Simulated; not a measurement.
**AlNi3: parallel and opposed starts**

A self-consistent run ends on one state, which hangs on the start. Several orders of AlNi3 are therefore started and their energies compared.

Calculated with an electronic-structure code; PBEsol; plane-wave spin-polarised DFT, collinear, PAW, self-consistent single point; PAW set soft_1.

## (1) The starting structure

It takes space group Pm-3m (No. 221, cubic). The conventional cell has a = 3.523 Å, b = 3.523 Å, c = 3.523 Å, α = 90.00°, β = 90.00°, γ = 90.00°. Al has 12 Ni at 2.49 Å nearest. Ni has 4 Al at 2.49 Å and 8 Ni at 2.49 Å nearest. Farther neighbours are not listed.

## (2) Start 1: ferro +++

A self-consistent run from these starting moments shows which magnetic state they lead to.

All moments start parallel, the simplest order.

Contents of input.yaml:

```yaml
crystal:
  lattice:
    - [3.5230547267, 0.0, 0.0]
    - [0.0, 3.5230547267, 0.0]
    - [0.0, 0.0, 3.5230547267]
  atoms:
    - { symbol: Al, position: [0.0, 0.0, 0.0] }
    - { symbol: Ni, position: [0.0, 0.5, 0.5], spin: 1.0 }
    - { symbol: Ni, position: [0.5, 0.0, 0.5], spin: 1.0 }
    - { symbol: Ni, position: [0.5, 0.5, 0.0], spin: 1.0 }
magnetization:
  spin_polarized: true
kpoints:
  mp_grid: { grid: [12, 12, 12] }
hamiltonian:
  xc: pbesol
  pseudopotentials: { kind: paw, paw: { folder: soft_1 }, xc_functional: pbe }
scf:
  occupations: { method: fermi_dirac, width: 0.1 }
  lower_state_search: "off"
checkpoint:
  write: ground.run
  compress: false
  write_wavefunctions: false
  write_every: 100000
```

Started as:

```sh
$ dft run input.yaml --threads 4 --pin off --max-ram 8192MiB --backend cpu --events-out ev --progress --plain --runs-dir out
```

Numbers of over 12 decimals in the logs are rounded to 6 here.

The program printed:

```text
Engine: dft, aarch64-unknown-linux-gnu
Pseudopotentials: kind: paw
Pseudopotential: Al, paw, valence charge 3, recommended cutoff 420 eV (normal), soft_1/Al.paw
Pseudopotential: Ni, paw, valence charge 18, recommended cutoff 420 eV (normal), soft_1/Ni.paw
Functional definition: PBEsol
  exchange = pbesol_x
  correlation = pbesol_c
Crystal: 4 atoms, lattice volume = 43.728 Å³
Basis set: ecut = 420 eV, 847 PW (Γ)
Bands: 36, of which v1, the nominal top of the filled ones, is band 29 counted from 1 (28 counted from 0)
Symmetry: 48 space group operations
Space group: Pm-3m (ITA 221), of the structure as read, at distance tolerance 3.5e-5 Å
Magnetic group: BNS 221.92 (UNI 1594), of the structure as read, at distance tolerance 3.5e-5 Å
k-points: 84 of 1728
Non-local potential: Al, projectors of the file, l = 0: 2, l = 1: 2, l = 2: 1
Non-local potential: Ni, projectors of the file, l = 0: 3, l = 1: 2, l = 2: 3, l = 3: 1
PAW form: soft (Blöchl's): semilocal exchange-correlation on the pseudo side does not see the compensation charge
PAW frozen core: Al, regenerated for the run's functional, and the local potential with it (the file was generated under x = pbe(κ = 0.804, μ = 0.219515), c = pbe(β = 0.066725))
PAW frozen core: Ni, regenerated for the run's functional, and the local potential with it (the file was generated under x = pbe(κ = 0.804, μ = 0.219515), c = pbe(β = 0.066725))
PAW one-centre angular grid: Al, 110 points (default); XC on 64 Gauss nodes
PAW one-centre angular grid: Ni, 590 points (default); XC on 64 Gauss nodes
Initial density: superposition of atomic densities (chi_scale 0.1, normalization cell)
Starting moments: Σ|m| = 3 μB on 3 of 4 sites
Initial wavefunctions: pseudopotential atomic-orbital guess
Functional: x = pbesol(κ = 0.804, μ = 0.123457), c = pbesol(β = 0.046)
iter 1 solved again at ethr=1.60e-3 eV; its pass at ethr=3.10e-3 eV (dr2=9.13e-1 eV) is discarded
SCF iter   1: F=—  HF=-17941.432690 eV  |F-HF|=—  |Δ(HF+E_count)|=         —  Δρ=8.10e-2 (↑5.73e-2 ↓8.10e-2)  dr2=9.08e-1  dr2_m=1.82e0  M=1.008 μB ∫|m|=1.272 μB  β_m=0.30  ethr=1.60e-3  ⟨swp⟩=1.3  Hψ=29014  notcnv=0
preconditioner: auto → Kerker (q_TF=auto, 2.852 Å⁻¹)  [metal: Δε(μ)=0.014 eV  Ē_g=8.716 eV  σ=0.100 eV  W_gap=0.04  n_scr=18 (ndim 8)  ℏωp=32.3 eV  f_vac=0.000  D(μ)=3.00/eV (n_scr^D=26)]
spin=Collinear: Kerker preconditioning applied to the charge; magnetization (m = ρ↑ − ρ↓) channel mixes plain (no charge-response kernel on spin).
SCF iter   2: F=—  HF=-17941.414905 eV  |F-HF|=—  |Δ(HF+E_count)|=   1.78e-2  Δρ=5.30e-2 (↑5.30e-2 ↓4.98e-2)  dr2=4.17e-1  dr2_m=9.89e-1  M=0.968 μB ∫|m|=1.228 μB  β_m=0.30  ethr=1.59e-3  ⟨swp⟩=2.0  Hψ=7149  notcnv=0
SCF iter   3: F=—  HF=-17941.348014 eV  |F-HF|=—  |Δ(HF+E_count)|=   6.69e-2  Δρ=4.16e-2 (↑3.72e-2 ↓4.16e-2)  dr2=2.48e-1  dr2_m=5.95e-1  M=0.899 μB ∫|m|=1.151 μB  β_m=0.30  ethr=7.32e-4  ⟨swp⟩=2.0  Hψ=7895  notcnv=0  defer=106
SCF iter   4: F=—  HF=-17941.283982 eV  |F-HF|=—  |Δ(HF+E_count)|=   6.40e-2  Δρ=3.03e-2 (↑3.03e-2 ↓2.71e-2)  dr2=8.93e-3  dr2_m=3.23e-1  M=0.878 μB ∫|m|=1.120 μB  β_m=0.30  ethr=4.35e-4  ⟨swp⟩=2.3  Hψ=9905  notcnv=0  defer=113
SCF iter   5: F=—  HF=-17941.292528 eV  |F-HF|=—  |Δ(HF+E_count)|=   8.55e-3  Δρ=2.30e-2 (↑2.30e-2 ↓2.28e-2)  dr2=2.44e-3  dr2_m=2.08e-1  M=0.826 μB ∫|m|=1.061 μB  β_m=0.30  ethr=1.57e-5  ⟨swp⟩=2.0  Hψ=12670  notcnv=0  defer=171
SCF iter   6: F=—  HF=-17941.303458 eV  |F-HF|=—  |Δ(HF+E_count)|=   1.09e-2  Δρ=1.95e-2 (↑1.95e-2 ↓1.67e-2)  dr2=3.03e-3  dr2_m=1.31e-1  M=0.790 μB ∫|m|=1.016 μB  β_m=0.30  ethr=4.29e-6  ⟨swp⟩=2.0  Hψ=10948  notcnv=0  defer=171
SCF iter   7: F=—  HF=-17941.311198 eV  |F-HF|=—  |Δ(HF+E_count)|=   7.74e-3  Δρ=1.56e-2 (↑1.56e-2 ↓1.42e-2)  dr2=8.80e-4  dr2_m=8.89e-2  M=0.751 μB ∫|m|=0.968 μB  β_m=0.30  ethr=4.29e-6  ⟨swp⟩=1.6  Hψ=6766  notcnv=0  defer=173
SCF iter   8: F=—  HF=-17941.315740 eV  |F-HF|=—  |Δ(HF+E_count)|=   4.54e-3  Δρ=1.26e-2 (↑1.23e-2 ↓1.26e-2)  dr2=2.52e-5  dr2_m=6.22e-2  M=0.716 μB ∫|m|=0.924 μB  β_m=0.30  ethr=1.54e-6  ⟨swp⟩=2.0  Hψ=9227  notcnv=0  defer=175
Mixer restart at iter 8: flushing history
spin-set hold released at iteration 8 (site moments contracting): the magnetisation degrees of freedom join the quasi-Newton model from the next iteration; the mixer history was flushed
[...]
SCF iter  14: F=—  HF=-17941.332484 eV  |F-HF|=—  |Δ(HF+E_count)|=   2.62e-4  Δρ=6.92e-4 (↑2.29e-4 ↓6.92e-4)  dr2=5.77e-5  dr2_m=8.04e-5  M=0.202 μB ∫|m|=0.249 μB  β_m=0.89  ethr=2.52e-8  ⟨swp⟩=2.5  Hψ=12026  notcnv=0  defer=181
SCF iter  15: F=—  HF=-17941.332602 eV  |F-HF|=—  |Δ(HF+E_count)|=   1.18e-4  Δρ=3.14e-4 (↑3.14e-4 ↓2.95e-4)  dr2=3.25e-7  dr2_m=3.70e-5  M=0.150 μB ∫|m|=0.185 μB  β_m=0.95  ethr=2.52e-8  ⟨swp⟩=2.2  Hψ=11097  notcnv=0  defer=181
SCF iter  16: F=—  HF=-17941.332670 eV  |F-HF|=—  |Δ(HF+E_count)|=   6.81e-5  Δρ=2.50e-4 (↑2.50e-4 ↓1.48e-4)  dr2=3.54e-6  dr2_m=1.57e-5  M=0.104 μB ∫|m|=0.128 μB  β_m=0.97  ethr=5.69e-10  ⟨swp⟩=3.0  Hψ=15497  notcnv=0  defer=181
SCF iter  17: F=—  HF=-17941.332711 eV  |F-HF|=—  |Δ(HF+E_count)|=   4.09e-5  Δρ=1.19e-4 (↑1.19e-4 ↓8.20e-5)  dr2=5.97e-7  dr2_m=4.04e-6  M=0.056 μB ∫|m|=0.068 μB  β_m=0.99  ethr=5.69e-10  ⟨swp⟩=3.0  Hψ=15417  notcnv=0  defer=181
SCF iter  18: F=—  HF=-17941.332725 eV  |F-HF|=—  |Δ(HF+E_count)|=   1.41e-5  Δρ=3.68e-5 (↑3.68e-5 ↓2.49e-5)  dr2=8.93e-8  dr2_m=3.72e-7  M=0.017 μB ∫|m|=0.022 μB  β_m=0.95  ethr=1.75e-10  ⟨swp⟩=1.8  Hψ=22387  notcnv=0
iter 19 did not close the SCF: its close was put off for a magnetic moment that had not settled (scf_convergence_deferred on its scf_iter line)
SCF iter  19: F=-17941.332727 eV  HF=-17941.332727 eV  |F-HF|=8.15e-9  |Δ(HF+E_count)|=   1.49e-6  Δρ=4.47e-6 (↑4.47e-6 ↓1.99e-6)  dr2=9.67e-9  dr2_m=2.54e-9  M=0.001 μB ∫|m|=0.002 μB  β_m=0.93  ethr=1.57e-10  ⟨swp⟩=3.9  Hψ=17834  notcnv=0
iter 20 did not close the SCF: its close was put off for a magnetic moment that had not settled (scf_convergence_deferred on its scf_iter line)
SCF iter  20: F=-17941.332727 eV  HF=-17941.332727 eV  |F-HF|=1.14e-9  |Δ(HF+E_count)|=   6.10e-9  Δρ=1.29e-6 (↑7.47e-7 ↓1.29e-6)  dr2=1.22e-9  dr2_m=2.24e-10  M=-0.000 μB ∫|m|=0.000 μB  β_m=0.97  ethr=1.70e-11  ⟨swp⟩=1.4  Hψ=18093  notcnv=0
SCF iter  21: F=-17941.332727 eV  HF=-17941.332727 eV  |F-HF|=6.91e-11  |Δ(HF+E_count)|=  1.38e-10  Δρ=3.14e-7 (↑3.14e-7 ↓2.05e-7)  dr2=7.74e-11  dr2_m=4.91e-12  M=-0.000 μB ∫|m|=0.000 μB  ethr=2.15e-12  ⟨swp⟩=1.5  Hψ=17169  notcnv=0
WARN: the starting moments were not kept: the SCF closed with an absolute magnetisation of 4.5e-5 μB, where they sum to 3 μB in size (3 sites). That is at most 0.1 of that sum. Measured as dr2_m measures the in/out step, that magnetisation stands 1.7e-9 eV from none, at or under the dr2_threshold of 1.0e-7 eV: it is no larger than a step whose dr2_m would equal this threshold. The system may hold no moment; this SCF  [...]
SCF 1 converged in 21 iterations: F = -17941.332727 eV  dr2 = 7.74e-11
  greatest PAW one-centre occupation: 1.001 electrons in one spin orbital (limit 2), on the Ni atom at site 1 (counted from 0), in its partial waves of l = 1
SCF converged after 21 iterations
Magnetization: -0.0000 μB (28.5000 up, 28.5000 down)
Absolute magnetization: 0.0000 μB (∫|ρ↑−ρ↓|, with the PAW one-centre terms)
Spin contamination: 0.0000 ħ² per cell (⟨S²⟩ above its minimum at these occupations)
Per-site moments (μB) at R_I (Å): [(8.020152561501541e-7, 1.027610), (-1.3748279467059653e-5, 1.027610), (-1.3748279467414974e-5, 1.027610), (-1.3748279467013209e-5, 1.027610)]
Free energy (F): -17941.332727 eV
Harris-Foulkes:  -17941.332727 eV  (|F-HF|=6.91e-11)
Internal energy: -17941.192351 eV  (E = F + TS)
E sigma→0 (E₀):  -17941.262539 eV
Entropy (-TS):   -0.140376 eV (-35.094 meV/atom)
Fermi energy:    16.124411 eV
--- Per-component energies (eV) ---
  E_band       = -915.221897
  E_kinetic    = 1051.648961
  E_local      = -9770.625208  (includes V_loc(G=0)·N_el)
  E_nonlocal   = -336.932111
  E_hartree    = 5202.783316
  E_xc         = -377.400060
  E_vxc        = -470.038935  (∫ρ·V_xc dr)
  E_paw        = -5323.101814  (= ΣΔE_a)
  E_vpaw       = -1794.843936  (= ΣTr[D̂ρ^β])
  E_aug_tail   = 0.003100  (compensation charges beyond the density's cutoff)
  E_ewald      = -8388.179542
  E_core_change = 0.611007  (= ΣΔE_core)
  E_smearing   = -0.140376  (= −TS)
  E_closure    = 0.000000  (closes the sum)
  Σ components = -17941.332727   (vs F -17941.332727, Δ=0.00e0)
```

Wall time 7.9 s (4 threads of Arm Neoverse V1, shared host); peak memory 0.42 GiB.

The site moment vanishes on all atoms.

The run ends non-magnetic by the rule used here (no moment over 0.15 μB; the largest is 0.000).

## (3) Run 2 (ferri ++−)

Now an order with opposed moments, at the same cutoff and smearing.

input.yaml: that of step 2 with these lines changed.

```diff
@@ -9,3 +9,3 @@
     - { symbol: Ni, position: [0.5, 0.0, 0.5], spin: 1.0 }
-    - { symbol: Ni, position: [0.5, 0.5, 0.0], spin: 1.0 }
+    - { symbol: Ni, position: [0.5, 0.5, 0.0], spin: -1.0 }
 magnetization:
@@ -25 +25,6 @@
   write_every: 100000
+output:
+  write_density: true
+  write_potential: true
+  elf: true
+  volumetric_format: npy
```

The program printed:

```text
[...]
Crystal: 4 atoms, lattice volume = 43.728 Å³
Basis set: ecut = 420 eV, 847 PW (Γ)
Bands: 36, of which v1, the nominal top of the filled ones, is band 29 counted from 1 (28 counted from 0)
Symmetry: 16 space group operations
[...]
k-points: 196 of 1728
[...]
Starting moments: Σ|m| = 3 μB on 3 of 4 sites
[...]
SCF iter  26: F=-17941.332727 eV  HF=-17941.332727 eV  |F-HF|=4.00e-10  |Δ(HF+E_count)|=  4.29e-10  Δρ=8.00e-7 (↑8.00e-7 ↓4.74e-7)  dr2=4.32e-10  dr2_m=2.68e-11  M=0.000 μB ∫|m|=0.000 μB  ethr=1.56e-12  ⟨swp⟩=1.5  Hψ=40189  notcnv=0
[...]
SCF 1 converged in 26 iterations: F = -17941.332727 eV  dr2 = 4.32e-10
[...]
SCF converged after 26 iterations
Magnetization: 0.0000 μB (28.5000 up, 28.5000 down)
Absolute magnetization: 0.0000 μB (∫|ρ↑−ρ↓|, with the PAW one-centre terms)
[...]
Per-site moments (μB) at R_I (Å): [(-2.357230126560376e-7, 1.027610), (5.448203868619159e-6, 1.027610), (5.448203868837891e-6, 1.027610), (1.8617737978701995e-6, 1.027610)]
Free energy (F): -17941.332727 eV
[...]
Internal energy: -17941.192351 eV  (E = F + TS)
E sigma→0 (E₀):  -17941.262539 eV
Entropy (-TS):   -0.140376 eV (-35.094 meV/atom)
Fermi energy:    16.124409 eV
[...]
--- Band table (eV; the first three rows and the last of 392) ---
  k-point 0 ↑: bands = [... 25 lower, 16.2889, 16.2889, 16.2889, 16.9343, 16.9343, 16.9343, 22.8698, 22.8698, ... 3 higher]
  k-point 1 ↑: bands = [... 25 lower, 16.0274, 16.0274, 16.2890, 16.5961, 17.3102, 17.3102, 22.8601, 23.1471, ... 3 higher]
  k-point 2 ↑: bands = [... 25 lower, 15.6832, 15.9002, 15.9451, 16.2892, 17.9883, 17.9883, 22.8318, 23.4039, ... 3 higher]
  k-point 195 ↓: bands = [... 25 lower, 15.1380, 15.1380, 15.7888, 16.0782, 16.0782, 16.0782, 19.8041, 20.3557, ... 3 higher]
```

It took 21 s on 4 threads; peak memory 0.66 GiB; 81 s of CPU time.

The site moment vanishes on all atoms.

The run ends non-magnetic by the rule used here (no moment over 0.15 μB; the largest is 0.000).

Valence density in the ac plane at fractional y = 0.000, with atoms of Al and Ni within 0.2 Å of it. It is the smooth field of the valence electrons, not physical close to the nuclei.

Ten steps, logarithmic in the rise over the least value, from '0' (0 e/Å³) to '9' (56 e/Å³), each cell a mean:
```
00000000000000
00000000000000
00000001000000
00001122210000
00001355431000
00012578742000
00013699852100
00012589752000
00001356531000
00001123211000
00000011100000
00000000000000
00000000000000
00000000000000
```
Columns run along a (3.5 Å), rows up along c (3.5 Å). Atoms in or near the plane, at fractional coordinates: Al at (0.00, 0.00), Ni at (0.50, 0.50).

ELF in the ac plane at fractional y = 0.000, with atoms of Al and Ni within 0.2 Å of it. It is the smooth field of the valence electrons, not physical close to the nuclei.

Values, 14 rows by 14 columns, each cell a mean:
```
0.12 0.04 0.11 0.34 0.44 0.39 0.32 0.30 0.33 0.40 0.43 0.28 0.08 0.04
0.05 0.10 0.25 0.43 0.44 0.35 0.28 0.25 0.29 0.37 0.45 0.40 0.22 0.08
0.23 0.30 0.42 0.46 0.37 0.26 0.20 0.19 0.21 0.28 0.40 0.46 0.40 0.28
0.42 0.44 0.45 0.37 0.25 0.21 0.20 0.21 0.20 0.21 0.27 0.40 0.45 0.43
0.40 0.40 0.36 0.25 0.21 0.26 0.38 0.45 0.36 0.24 0.21 0.28 0.37 0.40
0.34 0.33 0.28 0.20 0.22 0.41 0.73 0.84 0.67 0.36 0.20 0.21 0.29 0.33
0.30 0.29 0.24 0.18 0.24 0.54 0.90 0.96 0.84 0.45 0.21 0.19 0.25 0.30
0.32 0.32 0.26 0.19 0.23 0.45 0.79 0.90 0.73 0.38 0.20 0.20 0.28 0.32
0.39 0.38 0.34 0.24 0.21 0.28 0.45 0.54 0.41 0.26 0.21 0.26 0.35 0.39
0.43 0.44 0.43 0.34 0.23 0.21 0.23 0.24 0.22 0.21 0.25 0.37 0.44 0.44
0.29 0.35 0.45 0.45 0.34 0.24 0.19 0.18 0.20 0.25 0.37 0.46 0.43 0.34
0.07 0.13 0.29 0.45 0.43 0.34 0.26 0.24 0.28 0.36 0.45 0.42 0.25 0.11
0.09 0.04 0.13 0.35 0.44 0.38 0.32 0.29 0.33 0.40 0.44 0.30 0.10 0.04
0.47 0.09 0.07 0.29 0.43 0.39 0.32 0.30 0.34 0.40 0.42 0.23 0.05 0.12
```
Columns run along a (3.5 Å), rows up along c (3.5 Å). Atoms in or near the plane, at fractional coordinates: Al at (0.00, 0.00), Ni at (0.50, 0.50).

## (4) Summary of results

```yaml
lowest_state_found: non-magnetic
starts_that_kept_a_moment: 0 of 2
```

In words: None of the 2 starts keeps a moment, so these runs find no magnetism at this level; orders in larger cells may still exist. The runs' energies spread over under 0.001 meV an atom.

To bear in mind: Only free energies at a smearing of 0.1 eV are compared; with states at the Fermi level the differences shift at zero width. Only 1 distinct collinear end states were compared; further patterns, canted and longer-period orders are not in the ranking. The cell is a computed entry of a database, at its computed volume; whether it is the phase that this substance takes at low temperature was not checked, so the results belong to this structure alone. The program's own search for lower states was off in the run that this rests on.

[Logs and program files are shortened in this print: banners, set-up blocks, solver, clock and traceback lines can be left out without a mark of their own.]

[Logs are printed without paths, hosts, clocks, repeated set-up lines and the standing remarks that a program may print on its own settings, such as how far it seeks lower states.]

[Hosts, paths, dates, database ids (printed as entryN), source tags and the programs' standing remarks are cut or masked in the printed files.]

[Where a cell is said to come from a database of computed structures, the database is the Materials Project.]
